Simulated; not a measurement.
# Si_Mg (site 2) in CaMg3Si4O12 (C2): charge-transition levels and formation energies

Wanted: the transition levels of a antisite in CaMg3Si4O12 (C2), from a cell of 80 host atoms with 1 Mg taken out and 1 Si put in.

Calculated with an electronic-structure code; place-levels on PBEsol runs: charge-transition levels and formation energies with image-charge correction and potential alignment at the atomic sites.

**1. The structure**

The cell holds 80 atoms: 4 Ca, 11 Mg, 17 Si and 48 O. Its edges and angles: a = 10.321 Å, b = 9.607 Å, c = 13.176 Å, α = 51.0°, β = 61.9°, γ = 82.7°. It derives from CaMg3Si4O12 (space group C2). Nearest the centre at fractional (0.372, 0.628, 0.372): Si13 at 0.00 Å, O43 at 2.02 Å, O46 at 2.02 Å, O50 at 2.03 Å, O55 at 2.03 Å, O77 at 2.97 Å, O73 at 2.97 Å, O65 at 2.99 Å.

The host's dielectric constants go in as inputs: principal values (2.94, 2.96, 3.04) for the electrons alone, principal values (7.02, 8.02, 8.51) with the ions, computed on the host (DFPT, PBEsol).

The cell's shortest repeat is 9.6 Å.

**2. What was run first**

A transition level is the Fermi level at which two charge states cost the same, so each charge needs its own total energy, at its own relaxed structure.

Random displacements of about 0.05 Å break the site symmetry at the start, so that the relaxation can reach a distorted minimum if there is one. Forces are taken at one point at (¼, ¼, ¼). The cell holds 1 electron fewer than the neutral one, with a uniform background that keeps it neutral on the whole. The electron count is odd, so at least one spin is unpaired; this run locks the moment at 1 μB.

The sampling was tested on the host first: at the k-points planned (1x1x1 shifted 0.25 0.25 0.25) its energy lies 0.001 eV an atom from the dense-mesh value, under the bound of 0.02 eV set for this test; that bounds the host's error, not the defect's.

One of the inputs; charge, spin and start change from state to state.

File qp1_M1.relax/input.yaml:

```yaml
crystal:
  lattice:
    - [-1.56522574, 8.88673613, 5.01060885]
    - [8.16220748, 0.0, 5.06687067]
    - [9.72743322, 8.88673613, 0.05626182]
  atoms:
    - { symbol: Ca, position: [0.40057932, 0.09942068, 0.40057932] }
    - { symbol: Ca, position: [0.40057932, 0.09942068, 0.90057932] }
[... 3 atom lines left out ...]
    - { symbol: Mg, position: [0.20434025, 0.29565975, 0.70434025] }
    - { symbol: Mg, position: [0.70434025, 0.79565975, 0.20434025] }
[... 4 atom lines left out ...]
    - { symbol: Mg, position: [0.54814516, 0.45185484, 0.54814516] }
    - { symbol: Si, position: [0.37229638, 0.62770362, 0.37229638] }
[... 3 atom lines left out ...]
    - { symbol: Si, position: [0.14703778, 0.34875196, 0.44414835] }
[... 3 atom lines left out ...]
    - { symbol: Si, position: [0.44414835, 0.06006191, 0.14703778] }
[... 3 atom lines left out ...]
    - { symbol: Si, position: [0.10340743, 0.90791398, 0.30247224] }
[... 1 atom line left out ...]
    - { symbol: Si, position: [0.60340743, 0.40791398, 0.30247224] }
[... 1 atom line left out ...]
    - { symbol: Si, position: [0.30247224, 0.68620635, 0.10340743] }
    - { symbol: Si, position: [0.30247224, 0.68620635, 0.60340743] }
[... 12 atom lines left out ...]
    - { symbol: O, position: [0.56554872, 0.54019463, 0.3446763] }
[... 2 atom lines left out ...]
    - { symbol: O, position: [0.3446763, 0.54958035, 0.56554872] }
[... 3 atom lines left out ...]
    - { symbol: O, position: [0.23958827, 0.37304052, 0.50408905] }
[... 4 atom lines left out ...]
    - { symbol: O, position: [0.50408905, 0.88328216, 0.23958827] }
[... 3 atom lines left out ...]
    - { symbol: O, position: [0.51344268, 0.40595329, 0.23249688] }
[... 2 atom lines left out ...]
    - { symbol: O, position: [0.23249688, 0.84810715, 0.51344268] }
[... 2 atom lines left out ...]
    - { symbol: O, position: [0.45978569, 0.79368823, 0.05974129] }
[... 3 atom lines left out ...]
    - { symbol: O, position: [0.05974129, 0.68678478, 0.45978569] }
[... 3 atom lines left out ...]
    - { symbol: O, position: [0.28693546, 0.96796815, 0.1809872] }
[... 3 atom lines left out ...]
    - { symbol: O, position: [0.1809872, 0.56410919, 0.28693546] }
[... 2 atom lines left out ...]
    - { symbol: O, position: [0.6809872, 0.06410919, 0.78693546] }
  host:
    repeats: [1, 1, 1]
    atoms:
      - { symbol: Ca, position: [0.40057932, 0.09942068, 0.40057932] }
      - { symbol: Ca, position: [0.40057932, 0.09942068, 0.90057932] }
      # ... 78 more atoms of the perfect host
total_charge: 1
basis:
  ecutwfc: 420
  xc_grid: 2
hamiltonian:
  xc: pbesol
kpoints:
  mp_grid: { grid: [1, 1, 1], shift: [0.25, 0.25, 0.25] }
magnetization:
  spin_polarized: true
  initial_magnetization: 1
  spin_locking: { lock_magnetization: hard }
scf:
  occupations: { method: fixed }
  max_iter: 60
output:
  forces: true
  charged_corrections:
    epsilon: [[2.95, 0.0, 0.03], [0.0, 2.96, 0.0], [0.03, 0.0, 3.03]]
    static_epsilon: [[8.32, 0.0, -0.49], [0.0, 8.02, 0.0], [-0.49, 0.0, 7.21]]
    defect_position: [0.372296, 0.627704, 0.372296]
relax:
  f_tol: 0.02
  max_steps: 80
  random_displacement: { amplitude: 0.05, seed: 1192 }
checkpoint:
  write: "../qp1_M1.relax.run"
  compress: false
  write_wavefunctions: true
  write_every: 100000
```

Started as:

```sh
> dft run input.yaml --threads 4 --pin off --max-ram 7536MiB --backend cpu --events-out ev --progress --plain --runs-dir out
```

The relaxed structure is kept and the sampling changed to a 2×2×2 shifted mesh.

The run of this state that the levels use, under PBEsol:

File qp1_M1.point/input.yaml:

```yaml
crystal:
  checkpoint: "../qp1_M1.relax.run"
  host: checkpoint
total_charge: 1
basis:
  ecutwfc: 420
  xc_grid: 2
hamiltonian:
  xc: pbesol
kpoints:
  mp_grid: { grid: [2, 2, 2], shift: [0.5, 0.5, 0.5] }
magnetization:
  spin_polarized: true
  initial_magnetization: 1
  spin_locking: { lock_magnetization: hard }
scf:
  occupations: { method: fermi_dirac, width: 0.01 }
  max_iter: 60
output:
  forces: true
  eigenvalues: true
  charged_corrections:
    epsilon: [[2.95, 0.0, 0.03], [0.0, 2.96, 0.0], [0.03, 0.0, 3.03]]
    static_epsilon: [[8.32, 0.0, -0.49], [0.0, 8.02, 0.0], [-0.49, 0.0, 7.21]]
    defect_position: [0.372296, 0.627704, 0.372296]
  eigenstates: { localisation: true }
  populations: true
  efg: {}
checkpoint:
  read: "../qp1_M1.relax.run"
  write: "../qp1_M1.point.run"
  compress: false
  write_wavefunctions: false
  write_every: 100000
```

Relaxations under PBEsol at one point at (¼, ¼, ¼); times on 4 threads of Arm Neoverse V1, shared host:

| charge | moment (μB) | occupations | outcome | steps | largest displacement against the far atoms (Å) | time |
| --- | --- | --- | --- | --- | --- | --- |
| 0 | 0 | fixed | converged | 11 | 0.44 | 2.5 min |
| +1 | 1 | fixed | converged | 7 | 0.17 | 3.5 min |
| +2 | 0 | fixed | converged | 9 | 0.53 | 2.4 min |

Single points under PBEsol at a 2×2×2 shifted mesh; times on 4 threads of Arm Neoverse V1, shared host:

| charge | moment (μB) | occupations | outcome | time |
| --- | --- | --- | --- | --- |
| 0 | 0 | fermi-dirac | converged | 2 min |
| +1 | 1 | fermi-dirac | converged | 3.7 min |
| +2 | 0 | fermi-dirac | converged | 1.7 min |

Distances (Å) from Si13 to the nearest atoms after relaxation with PBEsol:

| charge | moment (μB) | 1. | 2. | 3. | 4. | 5. | 6. |
| --- | --- | --- | --- | --- | --- | --- | --- |
| 0 | 0 | O 1.87 | O 1.88 | O 1.89 | O 2.60 | O 2.95 | Mg 2.96 |
| +1 | 1 | O 1.76 | O 1.76 | O 1.87 | O 1.87 | Mg 2.99 | Mg 2.99 |
| +2 | 0 | O 1.65 | O 1.65 | O 1.68 | O 1.68 | Mg 2.98 | Mg 2.98 |

**3. place-levels, PBEsol**

A charged cell interacts with its images and the background, and its potential has another zero than the host's. place-levels removes the first by a point-charge model, screened by the static dielectric constant since the ions have relaxed around the charge, and the second by comparing potentials at atoms far from the defect.

The host is a run of the defect-free crystal in the same cutoffs, grids and k-points, so that basis and sampling errors cancel in part in the differences. Its band edges come from a run of the primitive cell that searches the zone for them. The host is run in a cell of 40 atoms on a matching mesh. Chemical potentials are energies per atom of Mg (hcp) and Si (diamond), run with the same functional and cutoff.

File levels.point.yaml:

```yaml
host:
  run: host.point.run
  levels_from: { run: edges.point.run }
states: [q0.point.run, qp1_M1.point.run, qp2.point.run]
geometry_from:
  q0.point.run: q0.relax.run
  qp1_M1.point.run: qp1_M1.relax.run
  qp2.point.run: qp2.relax.run
  host.point.run: host.relax.run
chemical_potentials:
  Mg:
    energy: -1912.053531
    dataset: "<sha256 of the dataset>"
  Si:
    energy: -621.491642
    dataset: "<sha256 of the dataset>"
epsilon:
  - [2.95, 0.0, 0.03]
  - [0.0, 2.96, 0.0]
  - [0.03, 0.0, 3.03]
static_epsilon:
  - [8.32, 0.0, -0.49]
  - [0.0, 8.02, 0.0]
  - [-0.49, 0.0, 7.21]
vertical:
  - { from: qp1_M1.point.run, to: qp1_M1.point_neutral.run }
  - { from: qp2.point.run, to: qp2.point_neutral.run }
```

Started as:

```sh
> dft place-levels levels.point.yaml -- --threads 4 --pin off --max-ram 7536MiB
```

Numbers of over 12 decimals in the logs are rounded to 6 here.

Output:

```text
[... repeated set-up lines and file paths are left out, and long positions are rounded to six places ...]
(+2/+1) 2.608 eV above the valence edge, 2.186 eV under the conduction edge
(+1/0) 2.657 eV above the valence edge, 2.137 eV under the conduction edge
formation energy of charge +2: -1.675 eV with the Fermi level at the valence edge
formation energy of charge +1: +0.934 eV with the Fermi level at the valence edge
formation energy of charge 0: +3.591 eV with the Fermi level at the valence edge
vertical +1 to 0: no energy, since no alignment is typed
  the change from vertical[0].from (qp1_M1.point.run) to vertical[0].to (qp1_M1.point_neutral.run): by its spins about the atoms it stands at 0.377 0.613 0.377, with an rms radius of about 2.2 Å (1.2 1.4 1.2 Å across the planes of the cell's vectors); [...]
vertical +2 to 0: no energy, since no alignment is typed
  the change from vertical[1].from (qp2.point.run) to vertical[1].to (qp2.point_neutral.run): by its potential at epsilon [[2.95, 0, 0.03], [0, 2.96, 0], [0.03, 0, 3.03]] it stands at 0.385 0.576 0.388, with an rms radius of about 4.1 Å (2.3 2.7 2.2 Å across [...]
  edges by pbesol of host.levels_from (edges.point.run), its mesh sampled to repeats of 31.50 Å (the valence edge +0.015 eV and the conduction edge -0.376 eV from those of the host's own run), gap 4.794 eV; the host is sampled to repeats of 20.64 Å
  the defect's cells are sampled to repeats of 20.64 Å, like sampling
  charge +2: -65817.9111 eV with its correction of +1.020 eV, at epsilon [[8.32, 0, -0.49], [0, 8.02, 0], [-0.49, 0, 7.21]], aligned at sites: -0.0447 eV, mean over 34 atomic sites at or beyond 4.80 Å from the defect at [0.3723, 0.6277, 0.3723], with [...]
  charge +1: -65809.6241 eV with its correction of +0.263 eV, at epsilon [[8.32, 0, -0.49], [0, 8.02, 0], [-0.49, 0, 7.21]], aligned at sites: -0.0141 eV, mean over 34 atomic sites at or beyond 4.80 Å from the defect at [0.3723, 0.6277, 0.3723], with [...]
  charge 0: +0.000 eV for its dipole among its images, +0.000 omitted
  of states[2] (qp2.point.run): it parts from the run at its places by a charge that spreads by about 2.7 Å along one vector (1.3 Å or more is wide), by its potential at epsilon [[2.95, 0, 0.03], [0, 2.96, 0], [0.03, 0, 3.03]], taken for that of held ions [...]
  of states[1] (qp1_M1.point.run): it parts from the run at its places by a charge that spreads by about 1.4 Å along one vector (1.3 Å or more is wide), by the spins about the atoms, where the cell does not tell a trapped carrier from a band state. [...]
  of states[0] (q0.point.run): its displacements don't fall off away from the defect: farther atoms stand 0.051 Å off the host's places. [...]
  of vertical[0].from (qp1_M1.point.run): its displacements don't fall off away from the defect: farther atoms stand 0.047 Å off the host's places. [...]
  of vertical[0].to (qp1_M1.point_neutral.run): its displacements don't fall off away from the defect: farther atoms stand 0.047 Å off the host's places. [...]
  of vertical[1].from (qp2.point.run): its displacements don't fall off away from the defect: farther atoms stand 0.077 Å off the host's places. [...]
  of vertical[1].to (qp2.point_neutral.run): its displacements don't fall off away from the defect: farther atoms stand 0.077 Å off the host's places. [...]
```

Run time: 0.41 s. Hardware: 4 threads of Arm Neoverse V1, shared host.

Levels between the charges placed, in eV above the valence top:

|  | gap (eV) | (+2/+1) | (+1/0) |
| --- | --- | --- | --- |
| PBEsol | 4.79 | 2.61 | 2.66 |

Corrections by state:

| charge | moment (μB) | image terms and alignment (eV) | band filling (eV) | ε used | over the lowest of its charge, as the program ranks them, band filling apart (eV) |
| --- | --- | --- | --- | --- | --- |
| +2 | 0.0 | 1.020 | - | principal values (7.02, 8.02, 8.51) | 0.000 |
| +1 | 1.0 | 0.263 | - | principal values (7.02, 8.02, 8.51) | 0.000 |
| 0 | 0.0 | 0.000 | - | - | 0.000 |

The charged structures listed were also run neutral, and place-levels reads from each pair, by the potential or the spins, how wide the charge is by which they differ; that can be the carrier of either run.

| charge | rms radius (Å) | spread where it is widest against the cell (Å) | wide from (Å) | reading |
| --- | --- | --- | --- | --- |
| +2 | 4.1 | 2.65 | 1.25 | wide |
| +1 | 2.2 | 1.40 | 1.25 | wide |

The neutral runs of these pairs need not share the spin of the lowest neutral state, and very wide values only mean spread over the cell.

From the program's caveats on the states, each cut to its opening words:

- charge +2: it parts from the run at its places by a charge that spreads by about 2.7 Å along one vector (1.3 Å or more is wide), by its potential at epsilon [[2.95, 0, [...]
- charge +2: the far atoms show a dipole or second moment of the defect's charge, for which the correction takes or leaves out 0.053 eV: further moments aren't read, and [...]
- charge +2: its displacements don't fall off away from the defect: farther atoms stand 0.077 Å off the host's places
- charge +1 (1 μB): it parts from the run at its places by a charge that spreads by about 1.4 Å along one vector (1.3 Å or more is wide), by the spins about the atoms, where the [...]
- charge +1 (1 μB): its displacements don't fall off away from the defect: farther atoms stand 0.047 Å off the host's places
- charge 0: its displacements don't fall off away from the defect: farther atoms stand 0.051 Å off the host's places

Chemical potentials of the elements' reference phases, run alike. Formation energies (elemental references), with the Fermi level at the valence top and at the conduction bottom (gap 4.79 eV):

| charge | at valence top (eV) | at conduction bottom (eV) | correction included (eV) |
| --- | --- | --- | --- |
| +2 | -1.67 | 7.91 | 1.02 |
| +1 | 0.93 | 5.73 | 0.26 |
| 0 | 3.59 | 3.59 | 0.00 |

```tsv
Fermi level (eV)	lowest formation energy (eV)
0.00	-1.67
0.44	-0.80
0.87	0.07
1.31	0.94
1.74	1.81
2.18	2.68
2.62	3.55
3.05	3.59
3.49	3.59
3.92	3.59
4.36	3.59
4.79	3.59
```

**4. Effect of the sampling**

The relaxations' own energies give the levels at their sampling, for comparison.

File levels.relax_mesh.yaml:

```yaml
host:
  run: host.relax.run
  levels_from: { run: edges.relax.run }
states: [q0.relax.run, qp1_M1.relax.run, qp2.relax.run]
chemical_potentials:
  Mg:
    energy: -1912.053531
    dataset: "<sha256 of the dataset>"
  Si:
    energy: -621.491642
    dataset: "<sha256 of the dataset>"
```

Started as:

```sh
> dft place-levels levels.relax_mesh.yaml -- --threads 4 --pin off --max-ram 7536MiB
```

Output:

```text
(+2/+1) 2.612 eV above the valence edge, 2.182 eV under the conduction edge
(+1/0) 2.630 eV above the valence edge, 2.164 eV under the conduction edge
formation energy of charge +2: -1.672 eV with the Fermi level at the valence edge
formation energy of charge +1: +0.940 eV with the Fermi level at the valence edge
formation energy of charge 0: +3.570 eV with the Fermi level at the valence edge
  edges by pbesol of host.levels_from (edges.relax.run), its mesh sampled to repeats of 31.50 Å (the valence edge +0.022 eV and the conduction edge -0.376 eV from those of the host's own run), gap 4.794 eV; the host is sampled to repeats of 10.32 Å
[... the lines on each state left out ...]
```

It took 0.16 s on 4 threads.

Levels between neighbouring charges, in eV above the valence top:

|  | gap (eV) | (+2/+1) | (+1/0) |
| --- | --- | --- | --- |
| one point at (¼, ¼, ¼) | 4.79 | 2.61 | 2.63 |
| a 2×2×2 shifted mesh | 4.79 | 2.61 | 2.66 |

Going from one point at (¼, ¼, ¼) to a 2×2×2 shifted mesh moves the levels that carry no band-filling term by up to 0.03 eV and formation energies against the elements by up to 0.02 eV.

**5. What a wrong or other choice does**

In this try the input is made faulty on purpose, to show what that does.

A choice is tested by changing it alone.

levels.try0.yaml is levels.point.yaml with these lines changed:

```diff
-  - [8.32, 0.0, -0.49]
-  - [0.0, 8.02, 0.0]
-  - [-0.49, 0.0, 7.21]
+  - [2.95, 0.0, 0.03]
+  - [0.0, 2.96, 0.0]
+  - [0.03, 0.0, 3.03]
```

Started as:

```sh
> dft place-levels levels.try0.yaml -- --threads 4 --pin off --max-ram 7536MiB
```

Output:

```text
(+2/+1) 1.728 eV above the valence edge, 3.066 eV under the conduction edge
(+1/0) 2.348 eV above the valence edge, 2.446 eV under the conduction edge
formation energy of charge +2: -0.485 eV with the Fermi level at the valence edge
formation energy of charge +1: +1.243 eV with the Fermi level at the valence edge
formation energy of charge 0: +3.591 eV with the Fermi level at the valence edge
vertical +1 to 0: no energy, since no alignment is typed
vertical +2 to 0: no energy, since no alignment is typed
[...]
[... the lines on each state left out ...]
```

Elapsed: 0.41 s, on 4 threads of Arm Neoverse V1, shared host.

The change: the electronic dielectric constant for relaxed ions.

Levels in eV above the valence top; the changed ones are not the defect's:

|  | gap (eV) | (+2/+1) | (+1/0) |
| --- | --- | --- | --- |
| changed | 4.79 | 1.73 | 2.35 |
| as set up | 4.79 | 2.61 | 2.66 |

The largest shift is 0.88 eV.

**6. Results**

| Property | Result |
| --- | --- |
| gap of the host | 4.79 eV (PBEsol) |
| level (plus 2/plus 1) | 2.61 eV above the valence top |
| level (plus 1/0) | 2.66 eV above the valence top |
| lowest of the charges placed, just above the valence top (0.02 eV) | +2 |
| lowest of the charges placed, just below the conduction bottom (0.02 eV) | 0 |
| lowest formation energy at mid-gap of the charges run, elemental references | 3.12 eV |

What this shows: Of the charges placed (0, +1 and +2), the lowest changes at 2.61 eV (+2/+1) and 2.66 eV (+1/0) above the valence top, in a gap of 4.79 eV. Charges above +2 and below 0 were not placed, so these runs say nothing of levels that involve them. States placed: +2 at 0 μB; +1 at 1 μB; 0 at 0 μB. Other spin states or structures, where not listed, weren't placed. Going from one point at (¼, ¼, ¼) to a 2×2×2 shifted mesh moves the levels that carry no band-filling term by up to 0.03 eV and formation energies against the elements by up to 0.02 eV. Keep in mind: PBEsol makes the gap too small and tends to spread out bound carriers; where a gas molecule sets a chemical potential or the host's formation energy, its binding is uncorrected.

[Logs are printed without paths, hosts, clocks, repeated set-up lines and the standing remarks that a program may print on its own settings, such as how far it seeks lower states.]

[Hosts, paths, dates, database ids (printed as entryN), source tags and the programs' standing remarks are cut or masked in the printed files.]

[Where a table of states has a column of steps, it counts the stored structures, which are thinned; the runs took as many ionic steps or more.]

[A defect's name tells the site on which it was built; relaxed atoms can leave that site.]

[For some hosts the program warned that the k-mesh of the response run may be too coarse for force constants and the static dielectric constant; such warnings are not shown here.]
